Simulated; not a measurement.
## BeH2 (Ibam): Be_H (site 2), q = 0

Aim: the structure, spin and electronic states of Be_H (site 2) in BeH2 (Ibam) with charge 0. The model is a cell of 72 host atoms with 1 H taken out and 1 Be put in.

Calculated with an electronic-structure code; plane-wave PAW DFT, PBEsol; relaxation and single points of a defect supercell.

## Step 1: Set-up

The cell holds 72 atoms: 25 Be and 47 H. Cell: a = 11.555 Å, b = 8.530 Å, c = 9.625 Å, α = 78.8°, β = 46.4°, γ = 54.8°. It derives from BeH2 (space group Ibam). Nearest the centre at fractional (0.539, 0.461, 0.280): Be55 at 0.00 Å, Be23 at 1.44 Å, Be14 at 1.44 Å, H70 at 2.33 Å, H66 at 2.33 Å, H43 at 2.34 Å, H41 at 2.34 Å, H35 at 2.38 Å.

The host's dielectric constants go in as inputs: (3.63, 3.74, 3.59) for the electrons alone, (4.37, 5.16, 5.26) with the ions, from a response run on this crystal (DFPT, PBEsol) at that run's own cell.

The cell's shortest repeat is 8.0 Å.

Spin is on, and the cell's moment is fixed at 1 μB.

## Step 2: Relaxation, PBEsol

Each atom starts 0.05 Å or so off its site in a random direction: a symmetric start keeps its symmetry, and would miss off-centre moves and Jahn–Teller distortions. Forces are taken at one point at (¼, ¼, ¼). The electron count is odd, so at least one spin is unpaired; this run locks the moment at 1 μB.

The input, q0_M1.relax/input.yaml:

```yaml
crystal:
  lattice:
    - [0.0, 8.75735955, 7.53777216]
    - [3.99332615, 0.0, 7.53777216]
    - [3.99332615, 8.75735955, 0.0]
  atoms:
    - { symbol: Be, position: [0.125, 0.625, 0.375] }
    - { symbol: Be, position: [0.375, 0.875, 0.625] }
    - { symbol: Be, position: [0.625, 0.125, 0.875] }
    - { symbol: Be, position: [0.875, 0.375, 0.125] }
    - { symbol: Be, position: [0.125, 0.625, 0.875] }
    - { symbol: Be, position: [0.375, 0.875, 0.125] }
    - { symbol: Be, position: [0.625, 0.125, 0.375] }
    - { symbol: Be, position: [0.875, 0.375, 0.625] }
    - { symbol: Be, position: [0.02468412, 0.47531588, 0.64340939] }
    - { symbol: Be, position: [0.27468412, 0.72531588, 0.89340939] }
    - { symbol: Be, position: [0.52468412, 0.97531588, 0.14340939] }
    - { symbol: Be, position: [0.77468412, 0.22531588, 0.39340939] }
    - { symbol: Be, position: [0.14340939, 0.35659061, 0.02468412] }
    - { symbol: Be, position: [0.39340939, 0.60659061, 0.27468412] }
    - { symbol: Be, position: [0.64340939, 0.85659061, 0.52468412] }
    - { symbol: Be, position: [0.89340939, 0.10659061, 0.77468412] }
    - { symbol: Be, position: [0.10659061, 0.89340939, 0.22531588] }
    - { symbol: Be, position: [0.35659061, 0.14340939, 0.47531588] }
    - { symbol: Be, position: [0.60659061, 0.39340939, 0.72531588] }
    - { symbol: Be, position: [0.85659061, 0.64340939, 0.97531588] }
    - { symbol: Be, position: [0.22531588, 0.77468412, 0.60659061] }
    - { symbol: Be, position: [0.47531588, 0.02468412, 0.85659061] }
    - { symbol: Be, position: [0.72531588, 0.27468412, 0.10659061] }
    - { symbol: Be, position: [0.97531588, 0.52468412, 0.35659061] }
    - { symbol: H, position: [0.16190418, 0.99209117, 0.24854513] }
    - { symbol: H, position: [0.41190418, 0.24209117, 0.49854513] }
    - { symbol: H, position: [0.66190418, 0.49209117, 0.74854513] }
    - { symbol: H, position: [0.91190418, 0.74209117, 0.99854513] }
    - { symbol: H, position: [0.00790883, 0.83809582, 0.40254049] }
    - { symbol: H, position: [0.25790883, 0.08809582, 0.65254049] }
    - { symbol: H, position: [0.50790883, 0.33809582, 0.90254049] }
    - { symbol: H, position: [0.75790883, 0.58809582, 0.15254049] }
    - { symbol: H, position: [0.24854513, 0.59745951, 0.66190418] }
    - { symbol: H, position: [0.49854513, 0.84745951, 0.91190418] }
    - { symbol: H, position: [0.74854513, 0.09745951, 0.16190418] }
    - { symbol: H, position: [0.99854513, 0.34745951, 0.41190418] }
    - { symbol: H, position: [0.09745951, 0.74854513, 0.99209117] }
    - { symbol: H, position: [0.34745951, 0.99854513, 0.24209117] }
    - { symbol: H, position: [0.59745951, 0.24854513, 0.49209117] }
    - { symbol: H, position: [0.84745951, 0.49854513, 0.74209117] }
    - { symbol: H, position: [0.21958051, 0.78041949, 0.46069034] }
    - { symbol: H, position: [0.46958051, 0.03041949, 0.71069034] }
    - { symbol: H, position: [0.71958051, 0.28041949, 0.96069034] }
    - { symbol: H, position: [0.96958051, 0.53041949, 0.21069034] }
    - { symbol: H, position: [0.21069034, 0.28930966, 0.46958051] }
    - { symbol: H, position: [0.46069034, 0.53930966, 0.71958051] }
    - { symbol: H, position: [0.71069034, 0.78930966, 0.96958051] }
    - { symbol: H, position: [0.96069034, 0.03930966, 0.21958051] }
    - { symbol: H, position: [0.03041949, 0.46958051, 0.78930966] }
    - { symbol: H, position: [0.28041949, 0.71958051, 0.03930966] }
    - { symbol: H, position: [0.53041949, 0.96958051, 0.28930966] }
    - { symbol: H, position: [0.78041949, 0.21958051, 0.53930966] }
    - { symbol: H, position: [0.03930966, 0.96069034, 0.78041949] }
    - { symbol: H, position: [0.28930966, 0.21069034, 0.03041949] }
    - { symbol: H, position: [0.53930966, 0.46069034, 0.28041949] }
    - { symbol: H, position: [0.78930966, 0.71069034, 0.53041949] }
    - { symbol: H, position: [0.15254049, 0.50145487, 0.25790883] }
    - { symbol: H, position: [0.40254049, 0.75145487, 0.50790883] }
    - { symbol: H, position: [0.65254049, 0.00145487, 0.75790883] }
    - { symbol: H, position: [0.90254049, 0.25145487, 0.00790883] }
    - { symbol: H, position: [0.00145487, 0.65254049, 0.58809582] }
    - { symbol: H, position: [0.25145487, 0.90254049, 0.83809582] }
    - { symbol: H, position: [0.50145487, 0.15254049, 0.08809582] }
    - { symbol: H, position: [0.75145487, 0.40254049, 0.33809582] }
    - { symbol: H, position: [0.24209117, 0.41190418, 0.84745951] }
    - { symbol: H, position: [0.49209117, 0.66190418, 0.09745951] }
    - { symbol: H, position: [0.74209117, 0.91190418, 0.34745951] }
    - { symbol: H, position: [0.99209117, 0.16190418, 0.59745951] }
    - { symbol: H, position: [0.08809582, 0.25790883, 0.00145487] }
    - { symbol: H, position: [0.33809582, 0.50790883, 0.25145487] }
    - { symbol: H, position: [0.58809582, 0.75790883, 0.50145487] }
    - { symbol: H, position: [0.83809582, 0.00790883, 0.75145487] }
  supercell: [1, 1, 1]
  defects: [{ substitution: { at: 54, symbol: Be } }]
basis:
  ecutwfc: 420
  xc_grid: 2
hamiltonian:
  xc: pbesol
kpoints:
  mp_grid: { grid: [1, 1, 1], shift: [0.25, 0.25, 0.25] }
magnetization:
  spin_polarized: true
  initial_magnetization: 1
  spin_locking: { lock_magnetization: hard }
scf:
  occupations: { method: fixed }
  max_iter: 80
output:
  forces: true
  charged_corrections: { epsilon: [3.63, 3.74, 3.59], static_epsilon: [4.37, 5.16, 5.26] }
relax:
  f_tol: 0.02
  max_steps: 80
  random_displacement: { amplitude: 0.05, seed: 2914 }
checkpoint:
  write: "../q0_M1.relax.run"
  compress: false
  write_wavefunctions: true
  write_every: 100000
```

Command:

```console
$ dft run input.yaml --threads 4 --pin off --max-ram 7536MiB --backend cpu --events-out ev --progress --plain --runs-dir out
```

Numbers of over 12 decimals in the logs are rounded to 6 here.

Log:

```text
[... repeated set-up lines and file paths are left out, and long positions are rounded to six places ...]
Engine: dft, aarch64-unknown-linux-gnu
Pseudopotentials: kind: paw
Pseudopotential: Be, paw, valence charge 2, recommended cutoff 420 eV (normal), Be.paw
Pseudopotential: H, paw, valence charge 1, recommended cutoff 420 eV (normal), H.paw
Functional definition: PBEsol
  exchange = pbesol_x
  correlation = pbesol_c
Crystal: 72 atoms, lattice volume = 527.207 Å³
Basis set: ecut = 420 eV, 10305 PW (Γ), exchange–correlation on 160×120×144 points (8 copies of the dense FFT grid, shifted against one another)
Bands: 121, of which v1, the nominal top of the filled ones, is band 49 counted from 1 (48 counted from 0)
Symmetry: 1 space group operations
k-points: 1
Non-local potential: Be, projectors of the file, l = 0: 2, l = 1: 2, l = 2: 1
Non-local potential: H, projectors of the file, l = 0: 2, l = 1: 1
PAW form: soft (Blöchl's): semilocal exchange-correlation on the pseudo side does not see the compensation charge
PAW frozen core: Be, regenerated for the run's functional, and the local potential with it (the file was generated under x = pbe(κ = 0.804, μ = 0.219515), c = pbe(β = 0.066725))
PAW one-centre angular grid: Be, 110 points (default); XC on 64 Gauss nodes
PAW one-centre angular grid: H, 110 points (default); XC on 64 Gauss nodes
Initial density: superposition of atomic densities (chi_scale 0.1, normalization cell, long waves kept (reshape's long-wave potential 0.06 eV rms))
Starting moments: Σ|m| = 1 μB on 72 of 72 sites
Initial wavefunctions: pseudopotential atomic-orbital guess
Functional: x = pbesol(κ = 0.804, μ = 0.123457), c = pbesol(β = 0.046)
SCF iter   1: F=—  HF=-2998.654993 eV  |F-HF|=—  |Δ(HF+E_count)|=         —  Δρ=4.43e-2 (↑4.43e-2 ↓4.24e-2)  dr2=3.71e1  dr2_m=1.83e-1  M=1.000 μB ∫|m|=1.025 μB  β_m=0.30  ethr=3.10e-3  ⟨swp⟩=5.0  Hψ=908  notcnv=0  defer=140
preconditioner: auto → Resta (q_TF=auto, 2.058 Å⁻¹)  ε∞=2.6  [insulator: Δε(μ)=1.885 eV  Ē_g=12.431 eV  n_scr=78 (ndim 8)  ℏωp=15.9 eV  f_vac=0.000  ε∞_Penn≈2.6]
spin=Collinear: Resta preconditioning applied to the charge; magnetization (m = ρ↑ − ρ↓) channel mixes plain (no charge-response kernel on spin).
SCF iter   2: F=—  HF=-2992.051624 eV  |F-HF|=—  |Δ(HF+E_count)|=    6.60e0  Δρ=3.06e-2 (↑3.06e-2 ↓2.96e-2)  dr2=1.79e1  dr2_m=9.99e-2  M=1.000 μB ∫|m|=1.029 μB  β_m=0.64  ethr=3.10e-3  ⟨swp⟩=3.0  Hψ=358  notcnv=0  defer=140
SCF iter   3: F=—  HF=-2986.046960 eV  |F-HF|=—  |Δ(HF+E_count)|=    6.00e0  Δρ=2.25e-3 (↑2.25e-3 ↓2.10e-3)  dr2=1.26e-1  dr2_m=5.34e-4  M=1.000 μB ∫|m|=1.094 μB  β_m=0.65  ethr=3.10e-3  ⟨swp⟩=3.0  Hψ=287  notcnv=0  defer=140
SCF iter   4: F=—  HF=-2986.070067 eV  |F-HF|=—  |Δ(HF+E_count)|=   2.31e-2  Δρ=1.02e-3 (↑1.02e-3 ↓9.58e-4)  dr2=1.58e-2  dr2_m=1.06e-4  M=1.000 μB ∫|m|=1.100 μB  β_m=0.83  ethr=1.30e-4  ⟨swp⟩=2.0  Hψ=264  notcnv=0  defer=141
SCF iter   5: F=—  HF=-2986.086303 eV  |F-HF|=—  |Δ(HF+E_count)|=   1.62e-2  Δρ=1.37e-4 (↑1.37e-4 ↓1.33e-4)  dr2=4.39e-4  dr2_m=5.86e-6  M=1.000 μB ∫|m|=1.106 μB  β_m=0.86  ethr=1.63e-5  ⟨swp⟩=2.0  Hψ=207  notcnv=0  defer=141
SCF iter   6: F=—  HF=-2986.086825 eV  |F-HF|=—  |Δ(HF+E_count)|=   5.22e-4  Δρ=3.50e-5 (↑3.06e-5 ↓3.50e-5)  dr2=2.55e-5  dr2_m=6.23e-7  M=1.000 μB ∫|m|=1.107 μB  β_m=0.91  ethr=4.53e-7  ⟨swp⟩=2.0  Hψ=271  notcnv=0  defer=141
SCF iter   7: F=—  HF=-2986.086864 eV  |F-HF|=—  |Δ(HF+E_count)|=   3.88e-5  Δρ=9.81e-6 (↑9.81e-6 ↓7.38e-6)  dr2=2.42e-6  dr2_m=7.14e-8  M=1.000 μB ∫|m|=1.107 μB  β_m=0.90  ethr=1.03e-8  ⟨swp⟩=4.0  Hψ=447  notcnv=0
SCF iter   8: F=-2986.086864 eV  HF=-2986.086864 eV  |F-HF|=3.34e-8  |Δ(HF+E_count)|=   9.09e-7  Δρ=3.11e-6 (↑2.25e-6 ↓3.11e-6)  dr2=1.66e-7  dr2_m=1.05e-8  M=1.000 μB ∫|m|=1.107 μB  ethr=2.50e-9  ⟨swp⟩=3.0  Hψ=350  notcnv=0
SCF 1 converged in 8 iterations: F = -2986.086864 eV  dr2 = 1.66e-7
  greatest PAW one-centre occupation: 0.761 electrons in one spin orbital (limit 2), on the Be atom at site 54 (counted from 0), in its partial waves of l = 1
relax step   1: F+E_penalty+E_count = -2986.08686446 eV  Δ(F+E_penalty+E_count) = +0.000e0 eV  max|allowed force component| = 1.494e1 eV/Å  Δτ_max = 0.0000 Å  (8 SCF iters, dr2 threshold 1.00e-5 eV, accepted)
[... the SCF cycles and remarks between the steps are left out from here to the last step ...]
relax step   2: F+E_penalty+E_count = -2990.52154361 eV  Δ(F+E_penalty+E_count) = -4.435e0 eV  max|allowed force component| = 6.814e0 eV/Å  Δτ_max = 0.1990 Å  (6 SCF iters, dr2 threshold 1.00e-4 eV, accepted)
relax step   3: F+E_penalty+E_count = -2992.32920733 eV  Δ(F+E_penalty+E_count) = -1.808e0 eV  max|allowed force component| = 2.330e0 eV/Å  Δτ_max = 0.1945 Å  (6 SCF iters, dr2 threshold 1.00e-4 eV, accepted)
relax step   4: F+E_penalty+E_count = -2992.93898201 eV  Δ(F+E_penalty+E_count) = -6.098e-1 eV  max|allowed force component| = 1.277e0 eV/Å  Δτ_max = 0.1948 Å  (6 SCF iters, dr2 threshold 1.00e-4 eV, accepted)
relax step   5: F+E_penalty+E_count = -2993.27092108 eV  Δ(F+E_penalty+E_count) = -3.319e-1 eV  max|allowed force component| = 1.036e0 eV/Å  Δτ_max = 0.2000 Å  (6 SCF iters, dr2 threshold 1.00e-4 eV, accepted)
relax step   6: F+E_penalty+E_count = -2993.57208826 eV  Δ(F+E_penalty+E_count) = -3.012e-1 eV  max|allowed force component| = 5.398e-1 eV/Å  Δτ_max = 0.1995 Å  (6 SCF iters, dr2 threshold 1.00e-4 eV, accepted)
relax step   7: F+E_penalty+E_count = -2993.75802664 eV  Δ(F+E_penalty+E_count) = -1.859e-1 eV  max|allowed force component| = 3.259e-1 eV/Å  Δτ_max = 0.2000 Å  (6 SCF iters, dr2 threshold 7.91e-5 eV, accepted)
relax step   8: F+E_penalty+E_count = -2993.80154734 eV  Δ(F+E_penalty+E_count) = -4.352e-2 eV  max|allowed force component| = 3.881e-1 eV/Å  Δτ_max = 0.1214 Å  (6 SCF iters, dr2 threshold 2.88e-5 eV, accepted)
relax step   9: F+E_penalty+E_count = -2993.82564058 eV  Δ(F+E_penalty+E_count) = -2.409e-2 eV  max|allowed force component| = 1.930e-1 eV/Å  Δτ_max = 0.0569 Å  (5 SCF iters, dr2 threshold 5.49e-5 eV, accepted)
relax step  10: F+E_penalty+E_count = -2993.81554274 eV  Δ(F+E_penalty+E_count) = +1.010e-2 eV  max|allowed force component| = 2.100e-1 eV/Å  Δτ_max = 0.0803 Å  (6 SCF iters, dr2 threshold 9.21e-6 eV, rejected (line search))
SCF iter   1: F=—  HF=-2993.845916 eV  |F-HF|=—  |Δ(HF+E_count)|=         —  Δρ=1.48e-3 (↑1.47e-3 ↓1.48e-3)  dr2=3.26e-2  dr2_m=1.21e-4  M=1.000 μB ∫|m|=1.080 μB  β_m=0.30  ethr=3.48e-4  ⟨swp⟩=5.0  Hψ=443  notcnv=0  defer=141
SCF iter   2: F=—  HF=-2993.840901 eV  |F-HF|=—  |Δ(HF+E_count)|=   5.02e-3  Δρ=1.04e-3 (↑1.03e-3 ↓1.04e-3)  dr2=1.55e-2  dr2_m=6.05e-5  M=1.000 μB ∫|m|=1.080 μB  β_m=0.64  ethr=3.36e-5  ⟨swp⟩=1.5  Hψ=259  notcnv=0  defer=139
SCF iter   3: F=—  HF=-2993.837101 eV  |F-HF|=—  |Δ(HF+E_count)|=   3.80e-3  Δρ=7.14e-5 (↑7.14e-5 ↓6.76e-5)  dr2=1.03e-4  dr2_m=2.87e-6  M=1.000 μB ∫|m|=1.081 μB  β_m=0.66  ethr=1.60e-5  ⟨swp⟩=3.0  Hψ=207  notcnv=0  defer=141
SCF iter   4: F=—  HF=-2993.837086 eV  |F-HF|=—  |Δ(HF+E_count)|=   1.47e-5  Δρ=2.27e-5 (↑2.27e-5 ↓2.18e-5)  dr2=8.64e-6  dr2_m=5.74e-7  M=1.000 μB ∫|m|=1.081 μB  β_m=0.78  ethr=1.06e-7  ⟨swp⟩=3.0  Hψ=203  notcnv=0  defer=136
SCF iter   5: F=—  HF=-2993.837089 eV  |F-HF|=—  |Δ(HF+E_count)|=   3.04e-6  Δρ=5.21e-6 (↑4.83e-6 ↓5.21e-6)  dr2=4.02e-7  dr2_m=4.79e-8  M=1.000 μB ∫|m|=1.081 μB  β_m=0.86  ethr=8.90e-9  ⟨swp⟩=2.0  Hψ=184  notcnv=0  defer=136
iter 6 did not close the SCF: its close was put off for a magnetic moment that had not settled (scf_convergence_deferred on its scf_iter line)
SCF iter   6: F=-2993.837090 eV  HF=-2993.837090 eV  |F-HF|=1.52e-8  |Δ(HF+E_count)|=   3.53e-7  Δρ=1.22e-6 (↑1.06e-6 ↓1.22e-6)  dr2=2.23e-8  dr2_m=2.90e-9  M=1.000 μB ∫|m|=1.081 μB  β_m=0.93  ethr=1.03e-10  ⟨swp⟩=4.0  Hψ=447  notcnv=0
SCF iter   7: F=-2993.837090 eV  HF=-2993.837090 eV  |F-HF|=2.83e-10  |Δ(HF+E_count)|=   2.39e-8  Δρ=2.14e-7 (↑2.03e-7 ↓2.14e-7)  dr2=9.40e-10  dr2_m=9.44e-11  M=1.000 μB ∫|m|=1.081 μB  ethr=2.30e-11  ⟨swp⟩=1.0  Hψ=453  notcnv=0
SCF 11 converged in 7 iterations: F = -2993.837090 eV  dr2 = 9.40e-10
relax step  11: F+E_penalty+E_count = -2993.83708982 eV  Δ(F+E_penalty+E_count) = -1.145e-2 eV  max|allowed force component| = 8.999e-3 eV/Å  Δτ_max = 0.0333 Å  (7 SCF iters, accepted)
NSCF: frozen V_eff on 1 k-points
the band table was solved once a step of the walk had ended and its energy, with any forces and stress, was formed, with the checks that follow a solve (1604 applications of the Hamiltonian). They found nothing against the state; [...]
SCF converged after 7 iterations
Stability checked in part: among states of this total moment the steps that led to this state did not find it unstable. No probe was made; neither looks for a lower state of another moment (fixed_total_moment; see scf.lower_state_search)
Magnetization: 1.0000 μB (49.0000 up, 48.0000 down)
Absolute magnetization: 1.0831 μB (∫|ρ↑−ρ↓|, with the PAW one-centre terms)
Spin contamination: 0.0026 ħ² per cell (⟨S²⟩ above its minimum at these occupations)
Per-site moments (μB) at R_I (Å): [(-8.814919742997296e-5, 0.591861), (0.00859152, 0.590130), (2.964865541943022e-5, 0.590728), [... 69 left out ...]
Free energy (F): -2993.837090 eV
Harris-Foulkes:  -2993.837090 eV  (|F-HF|=2.83e-10)
Internal energy: -2993.837090 eV  (E = F + TS)
E sigma→0 (E₀):  -2993.837090 eV
Fermi energy:    2.843282 (↑ 2.843282, ↓ 0.447395) eV
--- Per-component energies (eV) ---
  E_band       = -317.456486
  E_kinetic    = 1139.287298
  E_local      = -990.964374  (includes V_loc(G=0)·N_el)
  E_nonlocal   = 187.153768
  E_hartree    = 227.460578
  E_xc         = -892.108994
  E_vxc        = -1043.186258  (∫ρ·V_xc dr)
  E_paw        = -1454.711837  (= ΣΔE_a)
  E_vpaw       = -64.607931  (= ΣTr[D̂ρ^β])
  E_aug_tail   = -0.060194  (compensation charges beyond the density's cutoff)
  E_ewald      = -1210.131618
  E_core_change = 0.238283  (= ΣΔE_core)
  E_smearing   = -0.000000  (= −TS)
  E_closure    = 0.000000  (closes the sum)
  Σ components = -2993.837090   (vs F -2993.837090, Δ=0.00e0)
--- Forces (eV/Å), atoms counted from 1 ---
  atom   1  Be     0.00343404    -0.00265612    -0.00018634
  atom   2  Be     0.00471496     0.00107092     0.00120472
  [... 11 atoms left out ...]
  atom  14  Be     0.00302465     0.00084457    -0.00072843
  [... 8 atoms left out ...]
  atom  23  Be     0.00180442    -0.00121313     0.00293263
  [... 11 atoms left out ...]
  atom  35  H     -0.00087162    -0.00311678     0.00238072
  [... 5 atoms left out ...]
  atom  41  H     -0.00375603    -0.00232816     0.00121645
  [... 1 atom left out ...]
  atom  43  H      0.00059926     0.00250596    -0.00054416
  [... 11 atoms left out ...]
  atom  55  Be     0.00615971    -0.00414033     0.00337873
  [... 2 atoms left out ...]
  atom  58  H     -0.00314669     0.00087002    -0.00349736
  [... 1 atom left out ...]
  atom  60  H     -0.00476869    -0.00420035    -0.00217194
  [... 5 atoms left out ...]
  atom  66  H     -0.00159040     0.00144956    -0.00304995
  [... 3 atoms left out ...]
  atom  70  H     -0.00090042     0.00090602     0.00313590
  [... 2 atoms left out ...]
  max |Σ_I F_I| component: 4.21e-6 eV/Å
--- Band table (eV) ---
  k-point 0 ↑: bands = ["-8.0746", "-7.1620", "-6.6542", "-6.4949", [... 113 left out ...] "12.4714", "12.5136", "12.6415", "12.8096"]
  k-point 0 ↓: bands = ["-7.9807", "-7.0773", "-6.6078", "-6.4658", [... 113 left out ...] "12.5036", "12.5706", "12.6908", "12.8590"]
--- Relaxed structure (11 steps of the walk, 10 accepted, 0 SCFs on fresh bases) ---
  F+E_penalty+E_count = -2993.83708982 eV   max|allowed force component| = 8.999e-3 eV/Å
  atoms:
    - { symbol: Be, position: [0.132143, 0.622959, 0.371993] }
    - { symbol: Be, position: [0.372427, 0.880727, 0.629011] }
    [... 11 atoms left out ...]
    - { symbol: Be, position: [0.406644, 0.591594, 0.279799] }
    [... 8 atoms left out ...]
    - { symbol: Be, position: [0.746850, 0.253145, 0.085600] }
    [... 11 atoms left out ...]
    - { symbol: H, position: [0.773095, 0.066284, 0.123081] }
    [... 5 atoms left out ...]
    - { symbol: H, position: [0.218240, 0.778846, 0.456035] }
    [... 1 atom left out ...]
    - { symbol: H, position: [0.712561, 0.286122, 0.960921] }
    [... 11 atoms left out ...]
    - { symbol: Be, position: [0.565865, 0.436372, 0.373911] }
    [... 2 atoms left out ...]
    - { symbol: H, position: [0.412865, 0.738884, 0.509909] }
    [... 1 atom left out ...]
    - { symbol: H, position: [0.936666, 0.221958, -0.040824] }
    [... 5 atoms left out ...]
    - { symbol: H, position: [0.499437, 0.654165, 0.103937] }
    [... 3 atoms left out ...]
    - { symbol: H, position: [0.345032, 0.499122, 0.256561] }
    [... 2 atoms left out ...]
```

It took 61 s on 4 threads of Arm Neoverse V1, shared host; peak memory 1.1 GiB.

Relaxation path:

| step | energy less that of the first step (eV) | largest force component (eV/Å) |
| --- | --- | --- |
| 1 | 0.0000 | 14.9358 |
| 2 | -4.4347 | 6.8143 |
| 3 | -6.2423 | 2.3304 |
| 4 | -6.8521 | 1.2775 |
| 5 | -7.1841 | 1.0362 |
| 6 | -7.4852 | 0.5398 |
| 7 | -7.6712 | 0.3259 |
| 8 | -7.7147 | 0.3881 |
| 9 | -7.7388 | 0.1930 |
| 10 | -7.7287 | 0.2100 |
| 11 | -7.7502 | 0.0090 |

Relaxation step 10 was tried and not accepted.

The atoms that moved most (Å, from the sites as typed, ahead of the random displacement, the mean shift of all atoms taken out):

| atom | dx | dy | dz | length |
| --- | --- | --- | --- | --- |
| Be55 | 0.281 | 1.051 | 0.018 | 1.088 |
| H60 | -0.307 | -0.128 | 0.036 | 0.335 |
| H35 | -0.275 | -0.125 | -0.048 | 0.306 |
| Be4 | -0.148 | -0.250 | -0.065 | 0.297 |
| H39 | 0.098 | -0.240 | 0.118 | 0.285 |
| H64 | 0.104 | -0.232 | -0.086 | 0.269 |
| Be7 | -0.128 | -0.213 | 0.072 | 0.259 |
| H67 | 0.152 | 0.116 | 0.171 | 0.257 |

The largest force component ends at 0.0090 eV/Å, within the tolerance of 0.02 eV/Å. The energy fell by 7.75 eV, counted from the randomly displaced start.

Neighbours of Be55 at the end:

| atom | distance (Å) |
| --- | --- |
| H39 | 1.519 |
| H64 | 1.521 |
| H58 | 2.088 |
| Be23 | 2.105 |
| Be12 | 2.121 |
| H33 | 2.133 |
| Be14 | 2.232 |
| Be4 | 2.294 |
| Be7 | 2.309 |
| Be21 | 2.311 |

(Part 1 of 2 ends here.)

[Logs are printed without paths, hosts, clocks, repeated set-up lines and the standing remarks that a program may print on its own settings, such as how far it seeks lower states.]

[Hosts, paths, dates, database ids (printed as entryN), source tags and the programs' standing remarks are cut or masked in the printed files.]

[A defect's name tells the site on which it was built; relaxed atoms can leave that site.]

[For some hosts the program warned that the k-mesh of the response run may be too coarse for force constants and the static dielectric constant; such warnings are not shown here.]
